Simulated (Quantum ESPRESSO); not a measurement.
## Grüneisen parameters and expansion of Be2C (Fm-3m)

Aim: how the vibrations of Be2C shift with volume, and the expansion that follows.

Measurements to reproduce:
- heat capacity C_P per formula unit 43.3 J/mol/K near room temperature (given in “High-Throughput Prediction of Finite-Temperature Properties using the Quasi-Harmonic Approximation”, 2016, arXiv:1603.06924)

Calculated with Quantum ESPRESSO 7.5; DFT LDA, scalar-relativistic, plane waves, GBRV ultrasoft pseudopotentials.

The database entry behind the starting cell differs from later determinations by our own check (0.1 to 0.3 % short, probably kX units), so it need not match the best structure at ambient conditions.

**1. The structure**

It takes space group Fm-3m (No. 225, cubic). The conventional cell has a = 4.330 Å, b = 4.330 Å, c = 4.330 Å, α = 90.00°, β = 90.00°, γ = 90.00°. Nearest to Be lie 4 C at 1.87 Å. Nearest to C lie 8 Be at 1.87 Å. Farther neighbours are not listed.

Coordinates:

```cif
data_structure
_symmetry_space_group_name_H-M 'Fm-3m'
_symmetry_Int_Tables_number 225
_cell_length_a 4.3300
_cell_length_b 4.3300
_cell_length_c 4.3300
_cell_angle_alpha 90.000
_cell_angle_beta 90.000
_cell_angle_gamma 90.000
_cell_volume 81.18
loop_
_atom_site_label
_atom_site_type_symbol
_atom_site_symmetry_multiplicity
_atom_site_Wyckoff_symbol
_atom_site_fract_x
_atom_site_fract_y
_atom_site_fract_z
_atom_site_occupancy
Be1 Be 8 c 0.25000 0.75000 0.75000 1
C1 C 4 a 0.00000 0.00000 0.00000 1
```

**2. A first coarse run**

A cheap single point shows whether the cell is a metal or an insulator and how far it is from rest; that sets the k-mesh and the occupations of what follows.

The input, probe.in:

```
&CONTROL
  calculation = 'scf'
  prefix      = 'x'
  outdir      = './tmp'
  pseudo_dir  = './pseudo'
  tprnfor     = .true.
  tstress     = .true.
  verbosity   = 'high'
/
&SYSTEM
  ibrav       = 0
  nat         = 3
  ntyp        = 2
  ecutwfc     = 45.0
  ecutrho     = 270.0
  occupations = 'smearing'
  smearing    = 'gaussian'
  degauss     = 0.01
/
&ELECTRONS
  conv_thr         = 1.0d-07
  mixing_beta      = 0.7
  electron_maxstep = 100
/
ATOMIC_SPECIES
 Be      9.0122  Be.upf
 C      12.0110  C.upf
CELL_PARAMETERS angstrom
     0.000000000    2.165000000    2.165000000
     2.165000000    0.000000000    2.165000000
     2.165000000    2.165000000    0.000000000
ATOMIC_POSITIONS crystal
 Be     0.250000000   0.250000000   0.250000000
 Be     0.750000000   0.750000000   0.750000000
 C      0.000000000   0.000000000   0.000000000
K_POINTS automatic
 8 8 8 0 0 0
```

Run with:

```bash
$ OMP_NUM_THREADS=1 mpirun -n 4 pw.x -nk 4 -in probe.in > probe.out
```

The program printed:

```text
Program PWSCF v.7.5

     This program is part of the open-source Quantum ESPRESSO suite
     for quantum simulation of materials; please cite
         "P. Giannozzi et al., J. Phys.:Condens. Matter 21 395502 (2009);
         "P. Giannozzi et al., J. Phys.:Condens. Matter 29 465901 (2017);
         "P. Giannozzi et al., J. Chem. Phys. 152 154105 (2020);
     in publications or presentations arising from this work. More details at

     Message from routine setup:
     using ibrav=0 with symmetry is DISCOURAGED, use correct ibrav instead

     G-vector sticks info
     --------------------
     sticks:   dense  smooth     PW     G-vecs:    dense   smooth      PW
     Sum         625     421    139                10177     5601    1067

     Using Slab Decomposition

     bravais-lattice index     =            0
     lattice parameter (alat)  =       5.7859  a.u.
     unit-cell volume          =     136.9621 (a.u.)^3
     number of atoms/cell      =            3
     number of atomic types    =            2
     number of electrons       =        12.00
     number of Kohn-Sham states=           10
     kinetic-energy cutoff     =      45.0000  Ry
     charge density cutoff     =     270.0000  Ry
     scf convergence threshold =      1.0E-07
     mixing beta               =       0.7000
     number of iterations used =            8  plain     mixing
     Exchange-correlation= SLA  PZ   NOGX NOGC
                           (   1   1   0   0   0   0   0)

     celldm(1)=   5.785911  celldm(2)=   0.000000  celldm(3)=   0.000000
     celldm(4)=   0.000000  celldm(5)=   0.000000  celldm(6)=   0.000000

     crystal axes: (cart. coord. in units of alat)
               a(1) = (   0.000000   0.707107   0.707107 )
               a(2) = (   0.707107   0.000000   0.707107 )
               a(3) = (   0.707107   0.707107   0.000000 )

     reciprocal axes: (cart. coord. in units 2 pi/alat)
               b(1) = ( -0.707107  0.707107  0.707107 )
               b(2) = (  0.707107 -0.707107  0.707107 )
               b(3) = (  0.707107  0.707107 -0.707107 )

     PseudoPot. # 1 for Be read from file:
     ./pseudo/Be.upf
     Pseudo is Ultrasoft, Zval =  4.0
     Using radial grid of  769 points,  6 beta functions with:
                l(1) =   0
                l(2) =   0
                l(3) =   0
                l(4) =   1
                l(5) =   1
                l(6) =   2
     Q(r) pseudized with 10 coefficients,  rinner =    1.000   1.000   1.000
                                                       1.000   1.000

     PseudoPot. # 2 for C  read from file:
     ./pseudo/C.upf
     Pseudo is Ultrasoft + core correction, Zval =  4.0
     Using radial grid of  721 points,  4 beta functions with:
                l(1) =   0
                l(2) =   0
                l(3) =   1
                l(4) =   1
     Q(r) pseudized with  8 coefficients,  rinner =    1.100   1.100   1.100

     atomic species   valence    mass     pseudopotential
     Be                4.00     9.01220     Be( 1.00)
     C                 4.00    12.01100     C ( 1.00)

     48 Sym. Ops., with inversion, found

                                    s                        frac. trans.

      isym =  1     identity

 cryst.   s( 1) = (     1          0          0      )
                  (     0          1          0      )
                  (     0          0          1      )

 cart.    s( 1) = (  1.0000000 -0.0000000  0.0000000 )
                  ( -0.0000000  1.0000000  0.0000000 )
                  ( -0.0000000  0.0000000  1.0000000 )

      isym =  2     180 deg rotation - cart. axis [0,0,1]

 cryst.   s( 2) = (     0          1         -1      )
                  (     1          0         -1      )
                  (     0          0         -1      )

 cart.    s( 2) = ( -1.0000000  0.0000000  0.0000000 )
                  (  0.0000000 -1.0000000  0.0000000 )
                  (  0.0000000 -0.0000000  1.0000000 )

      isym =  3     180 deg rotation - cart. axis [0,1,0]

 cryst.   s( 3) = (     0         -1          1      )
                  (     0         -1          0      )
                  (     1         -1          0      )

 cart.    s( 3) = ( -1.0000000 -0.0000000 -0.0000000 )
                  (  0.0000000  1.0000000 -0.0000000 )
                  (  0.0000000  0.0000000 -1.0000000 )

      isym =  4     180 deg rotation - cart. axis [1,0,0]

 cryst.   s( 4) = (    -1          0          0      )
                  (    -1          0          1      )
                  (    -1          1          0      )

 cart.    s( 4) = (  1.0000000  0.0000000 -0.0000000 )
                  ( -0.0000000 -1.0000000 -0.0000000 )
                  ( -0.0000000 -0.0000000 -1.0000000 )

      isym =  5     180 deg rotation - cart. axis [1,1,0]

 cryst.   s( 5) = (    -1          0          1      )
[...]
cart.    s( 5) = ( -0.0000000  1.0000000 -0.0000000 )
[...]
isym =  6     180 deg rotation - cart. axis [1,-1,0]

 cryst.   s( 6) = (     0         -1          0      )
[...]
cart.    s( 6) = (  0.0000000 -1.0000000 -0.0000000 )
[...]
isym =  7      90 deg rotation - cart. axis [0,0,-1]

 cryst.   s( 7) = (     0          1          0      )
[...]
cart.    s( 7) = (  0.0000000  1.0000000  0.0000000 )
[...]
isym =  8      90 deg rotation - cart. axis [0,0,1]

 cryst.   s( 8) = (     1          0         -1      )
[...]
cart.    s( 8) = ( -0.0000000 -1.0000000  0.0000000 )
[...]
isym =  9     180 deg rotation - cart. axis [1,0,1]

 cryst.   s( 9) = (    -1          1          0      )
[...]
cart.    s( 9) = (  0.0000000  0.0000000  1.0000000 )
[...]
isym = 10     180 deg rotation - cart. axis [-1,0,1]

 cryst.   s(10) = (     0          0         -1      )
[...]
cart.    s(10) = ( -0.0000000  0.0000000 -1.0000000 )
[...]
isym = 11      90 deg rotation - cart. axis [0,1,0]

 cryst.   s(11) = (     0          0          1      )
[...]
cart.    s(11) = ( -0.0000000 -0.0000000  1.0000000 )
[...]
isym = 12      90 deg rotation - cart. axis [0,-1,0]

 cryst.   s(12) = (     1         -1          0      )
[...]
cart.    s(12) = (  0.0000000 -0.0000000 -1.0000000 )
[...]
isym = 13     180 deg rotation - cart. axis [0,1,1]

[...]
occupation numbers
[...]
k = 0.3536 0.0000 0.0000 (   713 PWs)   bands (ev):

[...]
occupation numbers
[...]
k = 0.4419 0.0884-0.0884 (   697 PWs)   bands (ev):

[...]
occupation numbers
[...]
k =-0.1768-0.5303 0.5303 (   701 PWs)   bands (ev):

[...]
occupation numbers
[...]
k =-0.0884-0.4419 0.4419 (   700 PWs)   bands (ev):

[...]
occupation numbers
[...]
k = 0.0000-0.3536 0.3536 (   688 PWs)   bands (ev):

[...]
k = 0.5303-0.0000 0.0000 (   700 PWs)   bands (ev):

[...]
k =-0.0884-0.6187 0.6187 (   704 PWs)   bands (ev):

[...]
k = 0.0000-0.5303 0.5303 (   706 PWs)   bands (ev):

[...]
k =-0.7071 0.0000 0.0000 (   692 PWs)   bands (ev):

[...]
k = 0.3536 0.1768 0.0000 (   700 PWs)   bands (ev):

[...]
occupation numbers
[...]
k =-0.2652-0.4419 0.6187 (   698 PWs)   bands (ev):

[...]
occupation numbers
[...]
k =-0.1768-0.3536 0.5303 (   702 PWs)   bands (ev):

[...]
occupation numbers
[...]
k =-0.1768-0.5303 0.7071 (   691 PWs)   bands (ev):

[...]
occupation numbers
[...]
k =-0.0884-0.4419 0.6187 (   705 PWs)   bands (ev):

   -87.9827 -87.9776  -1.3698   2.8104   4.3663   5.2244  14.2908  18.1332
    18.6660  21.6831

     occupation numbers
     1.0000   1.0000   1.0000   1.0000   1.0000   1.0000   0.0000   0.0000
     0.0000   0.0000

          k = 0.0000-0.3536 0.5303 (   701 PWs)   bands (ev):

   -87.9821 -87.9782  -1.5619   2.7362   4.2668   5.9159  15.0514  17.5971
    18.9360  21.4078

     occupation numbers
     1.0000   1.0000   1.0000   1.0000   1.0000   1.0000   0.0000   0.0000
     0.0000   0.0000

          k =-0.7071 0.1768-0.0000 (   706 PWs)   bands (ev):

   -87.9848 -87.9754  -1.2833   3.3625   4.2410   4.7143  12.7753  16.6686
    20.9127  23.2198

     occupation numbers
     1.0000   1.0000   1.0000   1.0000   1.0000   1.0000   0.0000   0.0000
     0.0000   0.0000

          k =-0.7071 0.3536 0.0000 (   700 PWs)   bands (ev):

   -87.9801 -87.9801  -1.1008   3.5494   3.9708   3.9708  15.5000  17.9442
    19.3398  19.3398

     occupation numbers
     1.0000   1.0000   1.0000   1.0000   1.0000   1.0000   0.0000   0.0000
     0.0000   0.0000

     the Fermi energy is    10.4489 ev

!    total energy              =     -67.58149012 Ry
     estimated scf accuracy    <          8.0E-09 Ry
     smearing contrib. (-TS)   =      -0.00000000 Ry
     internal energy E=F+TS    =     -67.58149012 Ry

     The total energy is F=E-TS. E is the sum of the following terms:
     one-electron contribution =     -27.06049524 Ry
     hartree contribution      =      10.35461622 Ry
     xc contribution           =     -13.44594957 Ry
     ewald contribution        =     -37.42966153 Ry

     convergence has been achieved in   8 iterations

     Forces acting on atoms (cartesian axes, Ry/au):

     atom    1 type  1   force =     0.00000000    0.00000000   -0.00000000
     atom    2 type  1   force =    -0.00000000   -0.00000000    0.00000000
     atom    3 type  2   force =     0.00000000   -0.00000000   -0.00000000
     The non-local contrib.  to forces
     atom    1 type  1   force =    -0.00000000   -0.00000000    0.00000000
     atom    2 type  1   force =     0.00000000    0.00000000   -0.00000000
     atom    3 type  2   force =     0.00000000   -0.00000000    0.00000000
     The ionic contribution  to forces
     atom    1 type  1   force =     0.00000000    0.00000000    0.00000000
     atom    2 type  1   force =    -0.00000000    0.00000000    0.00000000
     atom    3 type  2   force =     0.00000000    0.00000000    0.00000000
     The local contribution  to forces
     atom    1 type  1   force =    -0.00000000   -0.00000000   -0.00000000
     atom    2 type  1   force =    -0.00000000   -0.00000000   -0.00000000
     atom    3 type  2   force =     0.00000000    0.00000000    0.00000000
     The core correction contribution to forces
     atom    1 type  1   force =     0.00000000    0.00000000    0.00000000
     atom    2 type  1   force =     0.00000000    0.00000000    0.00000000
     atom    3 type  2   force =     0.00000000    0.00000000    0.00000000
     The Hubbard contrib.    to forces
     atom    1 type  1   force =     0.00000000    0.00000000    0.00000000
     atom    2 type  1   force =     0.00000000    0.00000000    0.00000000
     atom    3 type  2   force =     0.00000000    0.00000000    0.00000000
     The SCF correction term to forces
     atom    1 type  1   force =    -0.00000000    0.00000000   -0.00000000
     atom    2 type  1   force =     0.00000000   -0.00000000    0.00000000
     atom    3 type  2   force =    -0.00000000   -0.00000000    0.00000000

     Total force =     0.000000     Total SCF correction =     0.000000

     Computing stress (Cartesian axis) and pressure

          total   stress  (Ry/bohr**3)                   (kbar)     P=      -85.33
  -0.00058007  -0.00000000  -0.00000000          -85.33       -0.00       -0.00
  -0.00000000  -0.00058007  -0.00000000           -0.00      -85.33       -0.00
  -0.00000000  -0.00000000  -0.00058007           -0.00       -0.00      -85.33

     kinetic stress (kbar)  10167.77      0.00     -0.00
                                0.00  10167.77      0.00
                               -0.00      0.00  10167.77

     local   stress (kbar)   4510.53     -0.00     -0.00
                               -0.00   4510.53     -0.00
                               -0.00     -0.00   4510.53

     nonloc. stress (kbar)   -576.45      0.00      0.00
                                0.00   -576.45     -0.00
                                0.00     -0.00   -576.45

     hartree stress (kbar)   3707.15     -0.00      0.00
                               -0.00   3707.15      0.00
                                0.00      0.00   3707.15

     exc-cor stress (kbar)  -4342.38      0.00      0.00
                                0.00  -4342.38      0.00
                                0.00      0.00  -4342.38

     corecor stress (kbar)   -151.42     -0.00      0.00
                               -0.00   -151.42      0.00
                                0.00      0.00   -151.42

     ewald   stress (kbar) -13400.53      0.00      0.00
                                0.00 -13400.53      0.00
                                0.00      0.00 -13400.53

     hubbard stress (kbar)      0.00      0.00      0.00
                                0.00      0.00      0.00
                                0.00      0.00      0.00

     DFT-D   stress (kbar)      0.00      0.00      0.00
[...]
XDM     stress (kbar)      0.00      0.00      0.00
[...]
dft-nl  stress (kbar)      0.00      0.00      0.00
                                0.00      0.00      0.00
                                0.00      0.00      0.00

     TS-vdW  stress (kbar)      0.00      0.00      0.00
                                0.00      0.00      0.00
                                0.00      0.00      0.00

     MDB     stress (kbar)      0.00      0.00      0.00
                                0.00      0.00      0.00
                                0.00      0.00      0.00

     3D-RISM stress (kbar)      0.00      0.00      0.00
                                0.00      0.00      0.00
                                0.00      0.00      0.00

     Writing all to output data dir ./tmp/x.save/ :
     XML data file, charge density, pseudopotentials, collected wavefunctions

   JOB DONE.
```

The job ended after 2.6 s (4 MPI ranks of Arm Neoverse N1, shared host).

Numbers from this step:

```yaml
volume_per_atom: 6.765 Å³
pressure: -8.533 GPa
gap_on_the_k_mesh: 1.183 eV
```

The start is under -8.5 GPa at this level and looks like an insulator or semiconductor on this mesh.

(Part 1 of 9 ends here.)

[Logs are printed without paths, hosts, clocks, repeated set-up lines and the standing remarks that a program may print on its own settings, such as how far it seeks lower states.]

[Hosts, paths, dates, database ids (printed as entryN), source tags and the programs' standing remarks are cut or masked in the printed files.]

[A step with changed settings may run another functional than the one named; its input shows which.]

[Of the runs on displaced cells, only some may be shown.]
